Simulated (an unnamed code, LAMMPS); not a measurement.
## How settings change the result for Li+ BF4- in ethyl methyl carbonate and dimethoxyethane at 350 K (190 atoms)

Aim: see how far forces, energy, pressure and gap of Li+ BF4- in ethyl methyl carbonate and dimethoxyethane at 350 K (190 atoms) move when the settings change, and what each change costs. A setting counts as converged where the r.m.s. difference of forces stays under 1 % of the r.m.s. force.

Calculated with the unnamed code; Kohn-Sham DFT, PBE+D4, PAW (set soft_2), plane waves.

## Step 1: Set-up

The cell holds 190 atoms: 48 C, 32 O, 104 H, 1 B, 4 F and 1 Li. Its edges and angles: a = 12.894 Å, b = 12.894 Å, c = 12.894 Å, α = 90.0°, β = 90.0°, γ = 90.0°. 8 ethyl methyl carbonate, 4 dimethoxyethane, 1 Li+, 1 BF4- placed at random, at 0.997 g/cm³; overlaps pushed apart, then 10 ps at 550 K with stiff harmonic cages for PF6 and BF4 with UFF radii; Joung-Cheatham ions (J. Phys. Chem. B 112, 9020 (2008)); MMFF94 bonds, angles, torsions, charges and radii (Halgren, J. Comput. Chem. 17, 490 (1996)) in harmonic and 12-6 forms; charges of ions scaled by 0.8. Snapshot after 30 ps at 350 K and fixed volume.

Limits known from the start: The network of contacts between molecules at the start is that of the classical potential that made the cell, and needn't be the one that DFT or experiment would give. The density was typed from a rule of thumb and may lie off the real one at this temperature. Sampling is at Γ alone, for a cell whose shortest periodic width is 13 Å.

## Step 2: How the cell was made

A classical potential makes the cell.

This step: classical MD, stiff harmonic cages for PF6 and BF4 with UFF radii; Joung-Cheatham ions (J. Phys. Chem. B 112, 9020 (2008)); MMFF94 bonds, angles, torsions, charges and radii (Halgren, J. Comput. Chem. 17, 490 (1996)) in harmonic and 12-6 forms; charges of ions scaled by 0.8 (LAMMPS 22 Jul 2025 - Update 4).

File in.lmp:

```
# Li+ BF4- in ethyl methyl carbonate and dimethoxyethane
units real
atom_style full
boundary p p p
bond_style harmonic
angle_style harmonic
dihedral_style opls
improper_style harmonic
special_bonds lj 0 0 0.5 coul 0 0 0.75
read_data data.lmp
neigh_modify delay 0 every 1 check yes one 4000
comm_modify cutoff 12.0
timestep 0.5
thermo_style custom step time temp pe press density
thermo_modify norm yes
# push overlapping molecules apart
pair_style soft 2.6
pair_coeff * * 0.0
variable a equal ramp(1,60)
fix ad all adapt 1 pair soft a * * v_a
velocity all create 550 60684 mom yes dist gaussian
fix lim all nve/limit 0.03
fix lan all langevin 550 550 50 60685 zero yes
thermo 1000
run 3000 post no
unfix ad
pair_style lj/cut/coul/long 9.0
pair_modify mix arithmetic tail yes
pair_coeff 1 1 0.0678 3.3680   # C
pair_coeff 2 2 0.0763 3.0430   # O
pair_coeff 3 3 0.0216 2.5400   # H
pair_coeff 4 4 0.0678 3.4070   # C
pair_coeff 5 5 0.0763 2.9870   # O
pair_coeff 6 6 0.1800 3.6375   # B
# [... 20 lines left out ...]
compute msd all msd com yes
thermo 7500
fix md all nvt temp 350 350 100
run 30000 post no
print "== T350: mean square displacement over the hold $(c_msd[4]:%.2f) A^2"
unfix md
uncompute msd
write_dump all custom T350.dump id type xs ys zs modify sort id
```

Launch:

```
$ lmp -in in.lmp -log none -nocite
```

Numbers of over 12 decimals in the logs are rounded to 6 here.

Log:

```text
LAMMPS (22 Jul 2025 - Update 4)
Reading data file ...
  orthogonal box = (0 0 0) to (12.89394 12.89394 12.89394)
  190 atoms
  orthogonal box = (0 0 0) to (12.89394 12.89394 12.89394)
  182 bonds
  288 angles
  236 dihedrals
  8 impropers
WARNING: Bond/angle/dihedral extent > half of periodic box length
   Step          Time           Temp          PotEng         Press         Density
         0   0              550            0.4070946      2020.9616      0.99699925
      1000   500            518.13904      1.8870165      15334.392      0.99699925
      2000   1000           456.12241      1.667227       11691.429      0.99699925
      3000   1500           506.0537       1.6978701      19469.341      0.99699925
WARNING: Bond/angle/dihedral extent > half of periodic box length
PPPM initialization ...
  G vector (1/distance) = 0.30032193
  grid = 8 8 8
[... 31 lines left out ...]
WARNING: Bond/angle/dihedral extent > half of periodic box length
   Step          Time           Temp          PotEng         Press         Density
[... 4 lines left out ...]
WARNING: Bond/angle/dihedral extent > half of periodic box length
WARNING: Bond/angle/dihedral extent > half of periodic box length
   Step          Time           Temp          PotEng         Press         Density
[... 2 lines left out ...]
     30000   29000          380.18755     -1.4025635      3867.5055      0.99699925
     37500   36500          365.35151     -1.487527       4234.2195      0.99699925
     45000   44000          305.18477     -1.4127752     -1667.0886      0.99699925
     47000   46000          336.35384     -1.4220884      5533.2356      0.99699925
WARNING: Bond/angle/dihedral extent > half of periodic box length
== T350: mean square displacement over the hold 30.58 A^2
```

The input also reads data.lmp (atoms, bonds and types; not printed here).

## Step 3: Plane-wave single point

This run is the reference for what follows, at a cutoff of 420 eV.

File input.yaml:

```yaml
crystal:
  lattice:
    - [12.89394, 0.0, 0.0]
    - [0.0, 12.89394, 0.0]
    - [0.0, 0.0, 12.89394]
  atoms:
    - { symbol: C, position: [0.20435, 0.19226, 0.1576] }
    - { symbol: O, position: [0.14986, 0.28863, 0.13442] }
    - { symbol: C, position: [0.21278, 0.37948, 0.16083] }
    - { symbol: C, position: [0.16812, 0.46518, 0.09585] }
    - { symbol: O, position: [0.22025, 0.5586, 0.09343] }
    - { symbol: C, position: [0.21428, 0.61211, 0.19627] }
    - { symbol: H, position: [0.14877, 0.13813, 0.18878] }
    - { symbol: H, position: [0.24074, 0.1654, 0.08692] }
    - { symbol: H, position: [0.26997, 0.21089, 0.20648] }
    - { symbol: H, position: [0.29272, 0.36696, 0.13603] }
    - { symbol: H, position: [0.21041, 0.39622, 0.24133] }
    - { symbol: H, position: [0.16322, 0.44252, 0.0135] }
    - { symbol: H, position: [0.08995, 0.47977, 0.11985] }
    - { symbol: H, position: [0.27182, 0.67571, 0.19836] }
    - { symbol: H, position: [0.22602, 0.56278, 0.26291] }
    - { symbol: H, position: [0.13487, 0.64396, 0.20995] }
    - { symbol: C, position: [0.57009, 0.86079, 0.84914] }
    - { symbol: O, position: [0.51408, 0.85269, 0.94207] }
    - { symbol: C, position: [0.4097, 0.88349, 0.92431] }
    - { symbol: C, position: [0.3579, 0.88458, 0.02837] }
    - { symbol: O, position: [0.37245, 0.98164, 0.08159] }
    - { symbol: C, position: [0.47276, 0.97703, 0.13947] }
    - { symbol: H, position: [0.54044, 0.80446, 0.79457] }
    - { symbol: H, position: [0.56513, 0.93795, 0.81767] }
    - { symbol: H, position: [0.64964, 0.82968, 0.86273] }
    - { symbol: H, position: [0.36055, 0.82671, 0.87368] }
    - { symbol: H, position: [0.40586, 0.95721, 0.88036] }
    - { symbol: H, position: [0.27248, 0.89022, 0.02217] }
    - { symbol: H, position: [0.37164, 0.8165, 0.07006] }
    - { symbol: H, position: [0.45742, 0.02131, 0.20723] }
    - { symbol: H, position: [0.54116, 0.9941, 0.09075] }
    - { symbol: H, position: [0.47847, 0.90051, 0.17823] }
    [... 152 atom lines left out ...]
    - { symbol: B, position: [0.40755, 0.24186, 0.74329] }
    - { symbol: F, position: [0.32671, 0.31292, 0.76699] }
    - { symbol: F, position: [0.47224, 0.32024, 0.70222] }
    - { symbol: F, position: [0.38092, 0.19662, 0.64428] }
    - { symbol: F, position: [0.4668, 0.18212, 0.80539] }
    - { symbol: Li, position: [0.33552, 0.45191, 0.73441] }
kpoints:
  mp_grid: { grid: [1, 1, 1] }
hamiltonian:
  xc: pbe
  dispersion: d4
scf:
  occupations: { method: fixed }
output:
  forces: true
  stress: true
  populations: true
  dos:
    method: { smearing: { sigma: 0.08 } }
    de: 0.1
    projected: { site_lists: { B: [B], C: [C], F: [F], H: [H], Li: [Li] } }
  eigenvalues: true
  write_density: true
  write_potential: true
  volumetric_format: npy
```

Launch:

```
$ dft run input.yaml --threads 8 --pin off --max-ram 15872MiB --backend cpu --events-out ev --progress --plain --runs-dir out
```

Log:

```text
Engine: dft, x86_64-unknown-linux-gnu
Pseudopotentials: kind: paw
Pseudopotential: C, paw, valence charge 4, recommended cutoff 420 eV (normal), C.paw
Pseudopotential: O, paw, valence charge 6, recommended cutoff 420 eV (normal), O.paw
Pseudopotential: H, paw, valence charge 1, recommended cutoff 420 eV (normal), H.paw
Pseudopotential: B, paw, valence charge 3, recommended cutoff 420 eV (normal), B.paw
Pseudopotential: F, paw, valence charge 7, recommended cutoff 420 eV (normal), F.paw
Pseudopotential: Li, paw, valence charge 3, recommended cutoff 420 eV (normal), Li.paw
[... 5 lines on functional and potentials left out ...]
Crystal: 190 atoms, lattice volume = 2143.665 Å³
Basis set: ecut = 420 eV, 41923 PW (Γ), exchange–correlation on 180×180×180 points (8 copies of the dense FFT grid, shifted against one another)
Bands: 451, of which v1, the nominal top of the filled ones, is band 261 counted from 1 (260 counted from 0)
Symmetry: 1 space group operations
Space group: P1 (ITA 1), of the structure as read, at distance tolerance 1.3e-4 Å
k-points: 1
[... 13 lines on functional and potentials left out ...]
Initial density: superposition of atomic densities (neutral atoms: chi_scale 0, normalization atom), corrected by the library's trained network
Initial wavefunctions: pseudopotential atomic-orbital guess
Functional: x = pbe(κ = 0.804, μ = 0.219515), c = pbe(β = 0.066725)
SCF iter   1: F=—  HF=-35451.220268 eV  |F-HF|=—  |Δ(HF+E_count)|=         —  Δρ=4.80e-3  dr2=5.82e-1  ethr=1.77e-3  ⟨swp⟩=5.0  Hψ=1576  notcnv=0  defer=188
preconditioner: auto → Resta (q_TF=auto, 2.156 Å⁻¹)  ε∞=2.3  [insulator: Δε(μ)=4.850 eV  Ē_g=15.919 eV  n_scr=364 (ndim 8)  ℏωp=17.9 eV  f_vac=0.299  ε∞_Penn≈2.3]
SCF iter   2: F=—  HF=-35451.124951 eV  |F-HF|=—  |Δ(HF+E_count)|=   9.53e-2  Δρ=2.49e-3  dr2=1.30e-1  ethr=1.12e-4  ⟨swp⟩=2.0  Hψ=600  notcnv=0  defer=187
SCF iter   3: F=—  HF=-35451.129631 eV  |F-HF|=—  |Δ(HF+E_count)|=   4.68e-3  Δρ=1.27e-3  dr2=4.31e-2  ethr=2.48e-5  ⟨swp⟩=3.0  Hψ=514  notcnv=0  defer=188
SCF iter   4: F=—  HF=-35451.126980 eV  |F-HF|=—  |Δ(HF+E_count)|=   2.65e-3  Δρ=4.55e-4  dr2=5.50e-3  ethr=8.26e-6  ⟨swp⟩=3.0  Hψ=531  notcnv=0  defer=188
SCF iter   5: F=—  HF=-35451.126485 eV  |F-HF|=—  |Δ(HF+E_count)|=   4.95e-4  Δρ=2.45e-4  dr2=1.33e-3  ethr=1.05e-6  ⟨swp⟩=2.0  Hψ=757  notcnv=0  defer=188
SCF iter   6: F=—  HF=-35451.126208 eV  |F-HF|=—  |Δ(HF+E_count)|=   2.78e-4  Δρ=8.78e-5  dr2=1.62e-4  ethr=2.55e-7  ⟨swp⟩=2.0  Hψ=531  notcnv=0  defer=188
SCF iter   7: F=—  HF=-35451.126168 eV  |F-HF|=—  |Δ(HF+E_count)|=   3.93e-5  Δρ=3.01e-5  dr2=1.93e-5  ethr=3.11e-8  ⟨swp⟩=2.0  Hψ=530  notcnv=0  defer=186
SCF iter   8: F=—  HF=-35451.126264 eV  |F-HF|=—  |Δ(HF+E_count)|=   9.62e-5  Δρ=1.81e-5  dr2=6.29e-6  ethr=3.69e-9  ⟨swp⟩=2.0  Hψ=531  notcnv=0  defer=181
SCF iter   9: F=—  HF=-35451.126263 eV  |F-HF|=—  |Δ(HF+E_count)|=   1.38e-6  Δρ=4.57e-6  dr2=4.53e-7  ethr=1.21e-9  ⟨swp⟩=2.0  Hψ=526  notcnv=0  defer=182
SCF iter  10: F=-35451.126263 eV  HF=-35451.126263 eV  |F-HF|=3.81e-8  |Δ(HF+E_count)|=   3.46e-8  Δρ=1.94e-6  dr2=7.88e-8  ethr=1.92e-11  ⟨swp⟩=25.0  Hψ=4479  notcnv=0
SCF 1 converged in 10 iterations: F = -35451.126263 eV  dr2 = 7.88e-8
  greatest PAW one-centre occupation: 1.000 electrons in one spin orbital (limit 2), on the Li atom at site 189 (counted from 0), in its partial waves of l = 0
WARN: The input density's exchange-correlation potential varies sharply where the density is thin. Do not read a vacuum level from v_tot or v_xc, or from such a field of the output density. On a cell that repeats whose density bears no net charge and no dipole along the vacuum's axis use v_es (v_loc + v_h of the components); [...]
SCF converged after 10 iterations
Free energy (F): -35451.126263 eV
Harris-Foulkes:  -35451.126263 eV  (|F-HF|=3.81e-8)
Internal energy: -35451.126263 eV  (E = F + TS)
E sigma→0 (E₀):  -35451.126263 eV
Fermi energy:    -1.148037 eV
--- Per-component energies (eV) ---
  E_band       = -4742.491690
  E_kinetic    = 12345.036774
  E_local      = -45877.800704  (includes V_loc(G=0)·N_el)
  E_nonlocal   = 3295.599363
  E_hartree    = 17419.554820
  E_xc         = -5947.477029
  E_vxc        = -7509.685214  (∫ρ·V_xc dr)
  E_paw        = -10797.574346  (= ΣΔE_a)
  E_vpaw       = -1834.690208  (= ΣTr[D̂ρ^β])
  E_aug_tail   = -0.058137  (compensation charges beyond the density's cutoff)
  E_ewald      = -5880.872042
  E_disp       = -7.534962  (pairwise vdW)
  E_smearing   = -0.000000  (= −TS)
  E_closure    = 0.000000  (closes the sum)
  Σ components = -35451.126263   (vs F -35451.126263, Δ=0.00e0)
--- Forces (eV/Å), atoms counted from 1 ---
  atom   1  C     -0.06787620     1.52664411    -0.66467244
  atom   2  O      0.59332739     0.35988240     0.67028066
  atom   3  C     -0.42955162    -1.25698174    -2.01291727
  atom   4  C     -0.54665170    -0.16783715    -1.02323515
  atom   5  O      1.16756001     1.83818232     2.22202548
  atom   6  C     -0.59833839     0.22383564    -0.97592396
  atom   7  H     -0.09405454    -0.44608817     0.29519923
  atom   8  H     -0.05645838    -0.57185295    -0.59383562
  atom   9  H      0.13884632    -0.28875376     0.91079655
  atom  10  H      0.36244769    -0.07726208     0.09446131
  atom  11  H     -0.07002998     0.10042301     1.42987924
  atom  12  H      0.10069481    -0.43747408     0.12253763
  atom  13  H     -1.26690093    -0.00886412     0.38218058
  atom  14  H     -0.32417587    -0.36241504    -0.26207327
[...]
atom 189  F     -0.92675512    -0.83615218     1.37813129
  atom 190  Li     0.03475168    -0.00608097    -0.42891804
  max |Σ_I F_I| component: 2.25e-4 eV/Å
--- Stress (GPa, compression-positive) ---
        0.445729       0.192588       0.242477
        0.192587       2.501917       0.288363
        0.242476       0.288365       1.804362
  P = ⅓ Tr σ = 1.5840 GPa (15.840 kbar)
--- Band table (eV) ---
  k-point 0: bands = ["-44.7248", "-25.2800", "-24.5889", "-24.5728", [... 435 levels ...], "10.4156", "10.4380", "10.4663", "10.5235", "10.5491", "10.5755", "10.5973", "10.6186", "10.6802", "10.7113", "10.7211", "10.7574"]
--- Löwdin populations: 190 sites ---
  site symbol       q [e]
     0      C      4.2295
     1      O      6.3741
     2      C      4.0752
[...]
189     Li      2.2161
  spilling = 0.013451 (of n_electrons = 522.000000)
```

Elapsed: 13 s, on 8 threads of Intel Xeon Platinum 8488C (Sapphire Rapids), shared host; peak memory 3.1 GiB; 91 s of CPU time.

The program notes that the exchange-correlation potential is rough where the density is thin.

The run gave:

| Property | Result |
| --- | --- |
| free energy | -35451.1263 eV |
| free energy per atom | -186.5849 eV/atom |
| SCF cycles | 10 |
| pressure | 1.584 GPa |
| r.m.s. force component | 1.006 eV/Å |
| longest force | 4.971 eV/Å |
| Fermi energy | -1.148 eV |
| gap (highest filled to lowest empty level) | 4.523 eV |
| spilling of the projection | 0.01345 |

The r.m.s. force component of 1.0 eV/Å and the pressure of 1.6 GPa set the scale for the differences below.

## Step 4: R2SCAN+rVV10 (500 eV)

The model changes to r2SCAN+rVV10: the semilocal functional is swapped along with the treatment of dispersion, so the differences belong to both. Besides, the cutoff goes from 420 to 500 eV.

This step: Kohn-Sham DFT, r2SCAN+rVV10, PAW (set soft_2), plane waves (unnamed code).

input.yaml, the sections that differ from step 3:

```yaml
hamiltonian:
  xc: r2scan
  dispersion: rvv10
output:
  forces: true
  stress: true
  populations: true
  dos:
    method: { smearing: { sigma: 0.1 } }
    de: 0.1
    projected: { site_lists: { B: [B], C: [C], F: [F], H: [H], Li: [Li] } }
  eigenvalues: true
# crystal, kpoints, scf: as in step 3
```

Log:

```text
[...]
Crystal: 190 atoms, lattice volume = 2143.665 Å³
Basis set: ecut = 500 eV, 54435 PW (Γ), exchange–correlation on 432×432×432 points (64 copies of the dense FFT grid, shifted against one another)
Bands: 451, of which v1, the nominal top of the filled ones, is band 261 counted from 1 (260 counted from 0)
Symmetry: 1 space group operations
[...]
k-points: 1
[... 7 lines on functional and potentials left out ...]
rVV10 density: all electrons in the spheres
[...]
SCF iter   1: F=—  HF=-35503.028753 eV  |F-HF|=—  |Δ(HF+E_count)|=         —  Δρ=7.37e-3  dr2=1.12e0  dr2_τ=1.41e1  ethr=1.77e-3  ⟨swp⟩=5.0  Hψ=1586  notcnv=0  defer=188
[...]
SCF iter  10: F=—  HF=-35500.825900 eV  |F-HF|=—  |Δ(HF+E_count)|=   3.35e-6  Δρ=2.61e-6  dr2=1.62e-7  dr2_τ=1.94e-8  ethr=2.06e-10  ⟨swp⟩=2.0  Hψ=526  notcnv=0  defer=188
SCF iter  11: F=-35500.825901 eV  HF=-35500.825901 eV  |F-HF|=1.23e-7  |Δ(HF+E_count)|=   7.05e-7  Δρ=1.26e-6  dr2=3.46e-8  dr2_τ=4.74e-9  ethr=1.92e-11  ⟨swp⟩=19.0  Hψ=3491  notcnv=0
SCF 1 converged in 11 iterations: F = -35500.825901 eV  dr2 = 3.46e-8
[...]
SCF converged after 11 iterations
Free energy (F): -35500.825901 eV
[...]
Internal energy: -35500.825901 eV  (E = F + TS)
E sigma→0 (E₀):  -35500.825901 eV
Fermi energy:    -1.535926 eV
[...]
Σ components = -35500.825901   (vs F -35500.825901, Δ=0.00e0)
--- Forces (eV/Å), atoms counted from 1 ---
  atom   1  C     -0.00872057     1.51801686    -0.69630170
  atom   2  O      0.80997735     0.41651595     0.76436320
  atom   3  C     -0.35206900    -1.25507544    -2.00936394
  atom   4  C     -0.66726820    -0.09114506    -1.11524164
[...]
atom 190  Li     0.04126640    -0.02515442    -0.42449291
  max |Σ_I F_I| component: 7.68e-5 eV/Å
--- Stress (GPa, compression-positive) ---
       -1.380198       0.235925       0.278423
        0.235927       0.859387       0.323277
        0.278422       0.323277       0.168930
  P = ⅓ Tr σ = -0.1173 GPa (-1.173 kbar)
--- Band table (eV) ---
[...]
--- Löwdin populations: 190 sites ---
  site symbol       q [e]
     0      C      4.2137
     1      O      6.3932
     2      C      4.0588
[...]
189     Li      2.2095
  spilling = 0.013496 (of n_electrons = 522.000000)
```

Wall time 97 s (8 threads); peak memory 7.9 GiB.

Keys that differ from the reference: hamiltonian.dispersion = "rvv10" and hamiltonian.xc = "r2scan".

Forces differ from the reference by 161 meV/Å r.m.s., 16 % of their size; the pressure by -1.7 GPa and the gap by +0.53 eV. It took 97 s and 11 cycles; the reference's time can't be set against it, since the two runs asked for unlike analyses.

(Continued in part 2 of 3.)

[Logs are printed without paths, hosts, clocks, repeated set-up lines and the standing remarks that a program may print on its own settings, such as how far it seeks lower states.]

[Hosts, paths, dates, database ids (printed as entryN), source tags and the programs' standing remarks are cut or masked in the printed files.]

[The MMFF94 radii named for the starting cell were scaled by 0.96; in molecules described by MMFF94, hydrogen bound to N, O or S took a small fixed 12-6 site in their place.]
